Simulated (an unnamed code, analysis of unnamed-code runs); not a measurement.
# The vacancy V_La in La2O3 (P-3m1) at charge 0, part 2 of 2

One charge state (0) of a vacancy in La2O3 (P-3m1), run in a cell of 90 host atoms with 1 La taken out.

unnamed code; plane-wave PAW DFT, PBE; relaxation and single points of a defect supercell.

So far: The structure; Relaxing the atoms, PBE.

## Step 2: Relaxing the atoms, PBE (continued)

Level of this step: plane-wave PAW DFT, PBE; relaxation of all atoms of a defect supercell; PAW set soft_1 (unnamed code).

The steps of the relaxation:

```
step  energy less that of the first step (eV)  largest force component (eV/Å)
   1                                   0.0000                          1.3385
   2                                  -1.4308                          0.8014
   3                                  -1.9090                          0.3322
   4                                  -2.0362                          0.2035
   5                                  -2.1115                          0.1546
   6                                  -2.1700                          0.1310
   7                                  -2.1704                          0.2041
   8                                  -2.1958                          0.0917
   9                                  -2.1911                          0.1770
  10                                  -2.2056                          0.0440
  11                                  -2.2074                          0.0129
  12                                  -2.2076                          0.0069
```

Relaxation step 9 was tried and not accepted.

The atoms that moved most (Å, from the sites as typed, ahead of the random displacement, the mean shift of all atoms taken out):

```
atom      dx      dy      dz  length
 O42   0.000   0.000  -0.987   0.987
 O79   0.257  -0.149   0.135   0.326
 O89   0.000   0.297   0.135   0.326
 O49  -0.257  -0.148   0.135   0.326
 O44  -0.258  -0.149  -0.089   0.311
 O84   0.000   0.298  -0.089   0.311
 O74   0.258  -0.149  -0.089   0.311
 O73   0.113   0.065  -0.084   0.155
```

The largest force component ends at 0.0069 eV/Å, within the tolerance of 0.01 eV/Å. The energy fell by 2.21 eV, counted from the randomly displaced start.

The atoms nearest to the centre after the run:

```
atom  distance (Å)
 O43         2.517
 O34         2.517
 O73         2.523
 O49         3.059
 O89         3.065
 O79         3.065
 O42         3.451
 O47         3.658
```

## Step 3: Single point

This run also reports how far each state near the gap is spread, and the spin density at the nuclei.

The input, q0_M3.point/input.yaml:

```yaml
crystal:
  checkpoint: "../q0_M3.relax_smeared.run"
  host: checkpoint
basis:
  ecutwfc: 420
  xc_grid: 2
hamiltonian:
  xc: pbe
  pseudopotentials: { kind: paw, paw: { folder: soft_1 } }
kpoints:
  mp_grid: { grid: [1, 1, 1] }
magnetization:
  spin_polarized: true
  initial_magnetization: 3
  spin_locking: { lock_magnetization: hard }
scf:
  occupations: { method: fermi_dirac, width: 0.01 }
  max_iter: 80
output:
  forces: true
  eigenvalues: true
  charged_corrections:
    epsilon: [4.91, 4.91, 4.84]
    static_epsilon: [26.3, 26.3, 27.07]
    defect_position: [0.555556, 0.444444, 0.376315]
  eigenstates: { localisation: true }
  populations: true
  efg: {}
checkpoint:
  read: "../q0_M3.relax_smeared.run"
  write: "../q0_M3.point.run"
  compress: false
  write_wavefunctions: false
  write_every: 100000
```

Launch:

```bash
dft run input.yaml --threads 4 --pin off --max-ram 11304MiB --backend cpu --events-out ev --progress --plain --runs-dir out
```

Numbers of over 12 decimals in the logs are rounded to 6 here.

Output:

```text
[...]
crystal.checkpoint: the structure is that of <dir>, a `relax` run, at its step 12: its result, under pbe at a charge of 0 e; 89 atoms read, 0 with a starting moment; crystal.structure_sha256 for this input is
La: projections on atomic orbitals take those of the free atom [Kr 4d10] 4f0 5s2 5p6 5d1 6s2, of charge +0.00 (hamiltonian.pseudopotentials.projection_atoms); the dataset's partial waves leave at most 1.9e-5 of an orbital's norm unspanned inside its sphere
La: output.efg is read without spin–orbit coupling, which moves field gradients at and beside such atoms by some per cent and up to a factor of two; PAW files take it under magnetization.noncollinear and magnetization.spin_orbit
[...]
Crystal: 89 atoms, lattice volume = 1497.829 Å³
Basis set: ecut = 420 eV, 29333 PW (Γ), exchange–correlation on 160×160×180 points (8 copies of the dense FFT grid, shifted against one another)
Bands: 445, of which v1, the nominal top of the filled ones, is band 355 counted from 1 (354 counted from 0)
Symmetry: 1 space group operations
[...]
k-points: 1
[...]
Stability of the state it starts from, as read at its close in the collinear treatment: not read negative (Ritz values of 1 − χ₀K, real part plus size of imaginary part, from 1.0 to 1.1, by its mixing steps under no symmetry); [...]
Starting moments: Σ|m| = 3 μB on 89 of 89 sites; this step starts from the density that it was given
[...]
SCF iter   1: F=—  HF=-249562.625789 eV  |F-HF|=—  |Δ(HF+E_count)|=         —  Δρ=4.48e-7 (↑2.36e-7 ↓4.48e-7)  dr2=6.42e-9  dr2_m=5.45e-10  M=3.000 μB ∫|m|=3.429 μB  β_m=0.30  ethr=2.84e-12  ⟨swp⟩=5.0  Hψ=2280  notcnv=0
[...]
SCF iter   2: F=-249562.625789 eV  HF=-249562.625789 eV  |F-HF|=5.27e-9  |Δ(HF+E_count)|=   1.31e-9  Δρ=5.98e-7 (↑1.92e-7 ↓5.98e-7)  dr2=1.01e-8  dr2_m=9.57e-10  M=3.000 μB ∫|m|=3.429 μB  ethr=1.00e-12  ⟨swp⟩=3.0  Hψ=1472  notcnv=0
SCF 1 converged in 2 iterations: F = -249562.625789 eV  dr2 = 1.01e-8
[...]
SCF converged after 2 iterations
[...]
Magnetization: 3.0000 μB (356.0000 up, 353.0000 down)
Absolute magnetization: 3.4363 μB (∫|ρ↑−ρ↓|, with the PAW one-centre terms)
[...]
Per-site moments (μB) at R_I (Å): [(-0.000398747, 0.947274), (0.00267014, 0.972114), (0.029848, 0.968106), [... 86 left out ...]
Free energy (F): -249562.625789 eV
[...]
Internal energy: -249562.624338 eV  (E = F + TS)
E sigma→0 (E₀):  -249562.625064 eV
Entropy (-TS):   -0.001451 eV (-0.016 meV/atom)
Fermi energy:    9.032933 (↑ 10.958638, ↓ 9.032827) eV
[...]
--- Forces (eV/Å), atoms counted from 1 ---
  atom   1  La     0.00014191    -0.00087882     0.00227099
  atom   2  La    -0.00180349    -0.00057523     0.00268797
  [... 31 atoms left out ...]
  atom  34  O      0.00009396     0.00156752    -0.00121832
  [... 2 atoms left out ...]
  atom  37  La    -0.00053068    -0.00190120    -0.00280515
  [... 4 atoms left out ...]
  atom  42  O      0.00061711    -0.00039485    -0.00099204
  atom  43  O      0.00171284    -0.00059205    -0.00278298
  [... 2 atoms left out ...]
  atom  46  La    -0.00176508     0.00102871    -0.00423552
  atom  47  O      0.00020159    -0.00017885     0.00575689
  [... 1 atom left out ...]
  atom  49  O     -0.00084507    -0.00095964     0.00129827
  [... 23 atoms left out ...]
  atom  73  O     -0.00191496    -0.00058079    -0.00220274
  [... 5 atoms left out ...]
  atom  79  O      0.00086771    -0.00038391     0.00167961
  [... 9 atoms left out ...]
  atom  89  O      0.00011354     0.00149791     0.00138547
  max |Σ_I F_I| component: 3.63e-5 eV/Å
--- PAW observables at the nuclei: V_zz in 10²¹ V/m², potentials from the cell's mean, atoms counted from 1 ---
  [... 66 lines on atoms farther from the defect left out ...]
  atom  34  O  V_zz =    +1.393663   η = 0.5748   by run symmetry: allowed
            electrostatic potential = -628.358474 V   contact ρ = 2162.440725 e/Å³   contact ρ_s (e/Å³): all electrons +0.023736, valence +0.079654
  [... 4 lines on atoms farther from the defect left out ...]
  atom  37  La V_zz =   +14.910266   η = 0.4113   by run symmetry: allowed
[...]
atom  42  O  V_zz =    +0.257383   η = 0.0015   by run symmetry: allowed
[...]
atom  43  O  V_zz =    +1.394288   η = 0.5725   by run symmetry: allowed
[...]
atom  46  La V_zz =   +14.913519   η = 0.4097   by run symmetry: allowed
[...]
atom  47  O  V_zz =    +1.295148   η = 0.0001   by run symmetry: allowed
[...]
atom  49  O  V_zz =    +4.334998   η = 0.3622   by run symmetry: allowed
[...]
atom  73  O  V_zz =    +1.393943   η = 0.5740   by run symmetry: allowed
[...]
atom  79  O  V_zz =    +4.328155   η = 0.3631   by run symmetry: allowed
[...]
atom  89  O  V_zz =    +4.336056   η = 0.3620   by run symmetry: allowed
[...]
--- Band table (eV) ---
[...]
--- Löwdin populations: 89 sites ---
  site symbol       q [e]    m [muB]
     0     La     10.1340    -0.0080
     1     La     10.1732    -0.0084
  [... 31 atoms left out ...]
    33      O      6.4660     0.0466
  [... 2 atoms left out ...]
    36     La     10.0899    -0.0078
  [... 4 atoms left out ...]
    41      O      6.4975     0.1120
    42      O      6.4660     0.0466
  [... 2 atoms left out ...]
    45     La     10.0898    -0.0078
    46      O      6.4900     0.0187
  [... 1 atom left out ...]
    48      O      6.5800     0.2302
  [... 23 atoms left out ...]
    72      O      6.4660     0.0466
  [... 5 atoms left out ...]
    78      O      6.5801     0.2299
  [... 9 atoms left out ...]
    88      O      6.5800     0.2303
  spilling = 0.002016 (of n_electrons = 709.000000)
```

Run time: 52 s. Hardware: 4 threads of Arm Neoverse V1, shared host; peak memory 3.4 GiB; 3.4 min of CPU time.

States next to the filling edge at the first k-point, on the run's own zero (eigenstates.tsv). The participation number counts the atoms that a state is spread over, of 89; bands count from 0.

```
spin  band  energy (eV)  occupation  participation  largest share on  share
down   347        8.913        1.00           31.3               O84   0.10
down   348        8.949        1.00           40.1               O73   0.06
down   349        8.949        1.00           40.1               O44   0.05
down   350        8.967        1.00           37.4               O28   0.05
down   351        8.979        0.99           18.7               O49   0.16
down   352        8.979        0.99           18.7               O89   0.16
down   353        9.080        0.01           25.7               O67   0.09
down   354        9.099        0.00           23.5               O79   0.12
down   355        9.099        0.00           23.3               O89   0.14
down   356       12.978        0.00           72.7              La32   0.02
down   357       12.978        0.00           72.7              La65   0.02
  up   350        8.857        1.00           38.1               O59   0.05
  up   351        8.891        1.00           37.7               O40   0.05
  up   352        8.891        1.00           37.7               O30   0.05
  up   353        8.916        1.00           33.3               O28   0.06
  up   354        8.942        1.00           42.7               O34   0.05
  up   355        8.942        1.00           42.6               O73   0.05
  up   356       12.975        0.00           72.5              La65   0.02
  up   357       12.975        0.00           72.5              La65   0.02
  up   358       13.042        0.00           61.9              La60   0.04
  up   359       13.050        0.00           53.5              La26   0.04
  up   360       13.050        0.00           53.5              La26   0.04
```

Under PBE at the zone centre alone, the highest filled state is spin down, spread over 19 of 89 atoms, and the lowest empty one, 0.10 eV above it, is spin down, spread over 26 of 89 atoms.

Valence electrons by atom (Löwdin), nearest atoms first, with the excess over far atoms of the same element, which can also hold differences between inequivalent host sites (the log counts sites from 0):

```
atom  distance from the centre (Å)  electrons  excess
 O43                          2.52      6.466  -0.075
 O34                          2.52      6.466  -0.075
 O73                          2.52      6.466  -0.075
 O49                          3.06      6.580   0.039
 O89                          3.06      6.580   0.039
 O79                          3.07      6.580   0.039
 O42                          3.45      6.498  -0.044
 O47                          3.66      6.490  -0.051
```

The largest moments in the atoms' spheres: O89 0.21, O49 0.21, O79 0.21, O84 0.15, O74 0.15, O44 0.15 μB.

Isotropic hyperfine couplings from the contact spin densities (Fermi contact term with core polarisation, no dipolar part), the largest:

```
atom  isotope  distance from the centre (Å)  contact spin density (e/Å³)  A (MHz)
La65    139La                          9.20                       -0.223     -7.0
La86    139La                          5.48                       -0.173     -5.4
La66    139La                          5.48                       -0.173     -5.4
 La7    139La                          5.47                       -0.173     -5.4
La71    139La                          3.86                       -0.145     -4.5
La32    139La                          3.86                       -0.145     -4.5
La41    139La                          3.86                       -0.144     -4.5
La45    139La                          6.09                       -0.144     -4.5
La60    139La                          6.82                       -0.122     -3.8
 La1    139La                          3.89                       -0.101     -3.2
```

From the caveats of place-levels on the PBE run of this state at the zone centre alone, each cut to its opening words:

- charge 0 (3 μB): its only k-point is the zone centre, where a defect's energies can be off by tenths of an eV or more
- charge 0 (3 μB): its displacements don't fall off away from the defect: farther atoms stand 0.041 Å off the host's places
- charge 0 (3 μB): flagged: stability check not made

## Step 4: What came out

```yaml
charge: 0
total_moment: 3.00 μB, locked in the input
energy_gained_in_the_first_finished_relaxation_of_this_state_as_set_up: 2.21 eV, from the randomly displaced start
largest_displacement_from_the_ideal_sites: 0.99 Å
atoms_nearest_to_the_centre: O 2.52, O 2.52, O 2.52, O 3.06, O 3.06, O 3.07 Å
highest_filled_state_at_the_first_k_point: spin down, spread over 19 of 89 atoms
lowest_empty_state_at_the_first_k_point: 0.10 eV above it, spin down, spread over 26 of 89 atoms
largest_moment_in_an_atom_s_sphere: 0.21 μB on O89; 2 others come within a tenth of that
```

What this shows: At charge 0 the cell relaxes by 2.21 eV from its start (a figure that depends in part on that start) in its first finished relaxation; after the last one (PBE) atoms stand up to 0.99 Å from the ideal sites; at the first k-point the highest filled state is spread over 19 of 89 atoms and the lowest empty one lies 0.10 eV above it. place-levels (PBE) holds charge 0 at 3 μB (lowest) and 1 μB (0.02 eV over the lowest), and puts (0/−1) at 0.11 eV above the valence top, with a gap of 3.84 eV. The energy fell by 2.208 eV from the randomly displaced start; against the sites as typed, O42 ends farthest off, by 0.99 Å, once the mean shift is taken out. Under PBE the spin or a carrier reads as spread out; as far as it is, those hyperfine couplings shrink as the cell grows and aren't those of a centre alone. What this leaves open: sampling at the zone centre alone can move energies of charged and open-shell states by tenths of an eV or more in cells of this size; PBE makes the gap too small and tends to spread out bound carriers; spin–orbit coupling, which can matter with heavy atoms, is left out.

[Logs are printed without paths, hosts, clocks, repeated set-up lines and the standing remarks that a program may print on its own settings, such as how far it seeks lower states.]

[Hosts, paths, dates, database ids (printed as entryN), source tags and the programs' standing remarks are cut or masked in the printed files.]

[A defect's name tells the site on which it was built; relaxed atoms can leave that site.]

[For some hosts the program warned that the k-mesh of the response run may be too coarse for force constants and the static dielectric constant; such warnings are not shown here.]
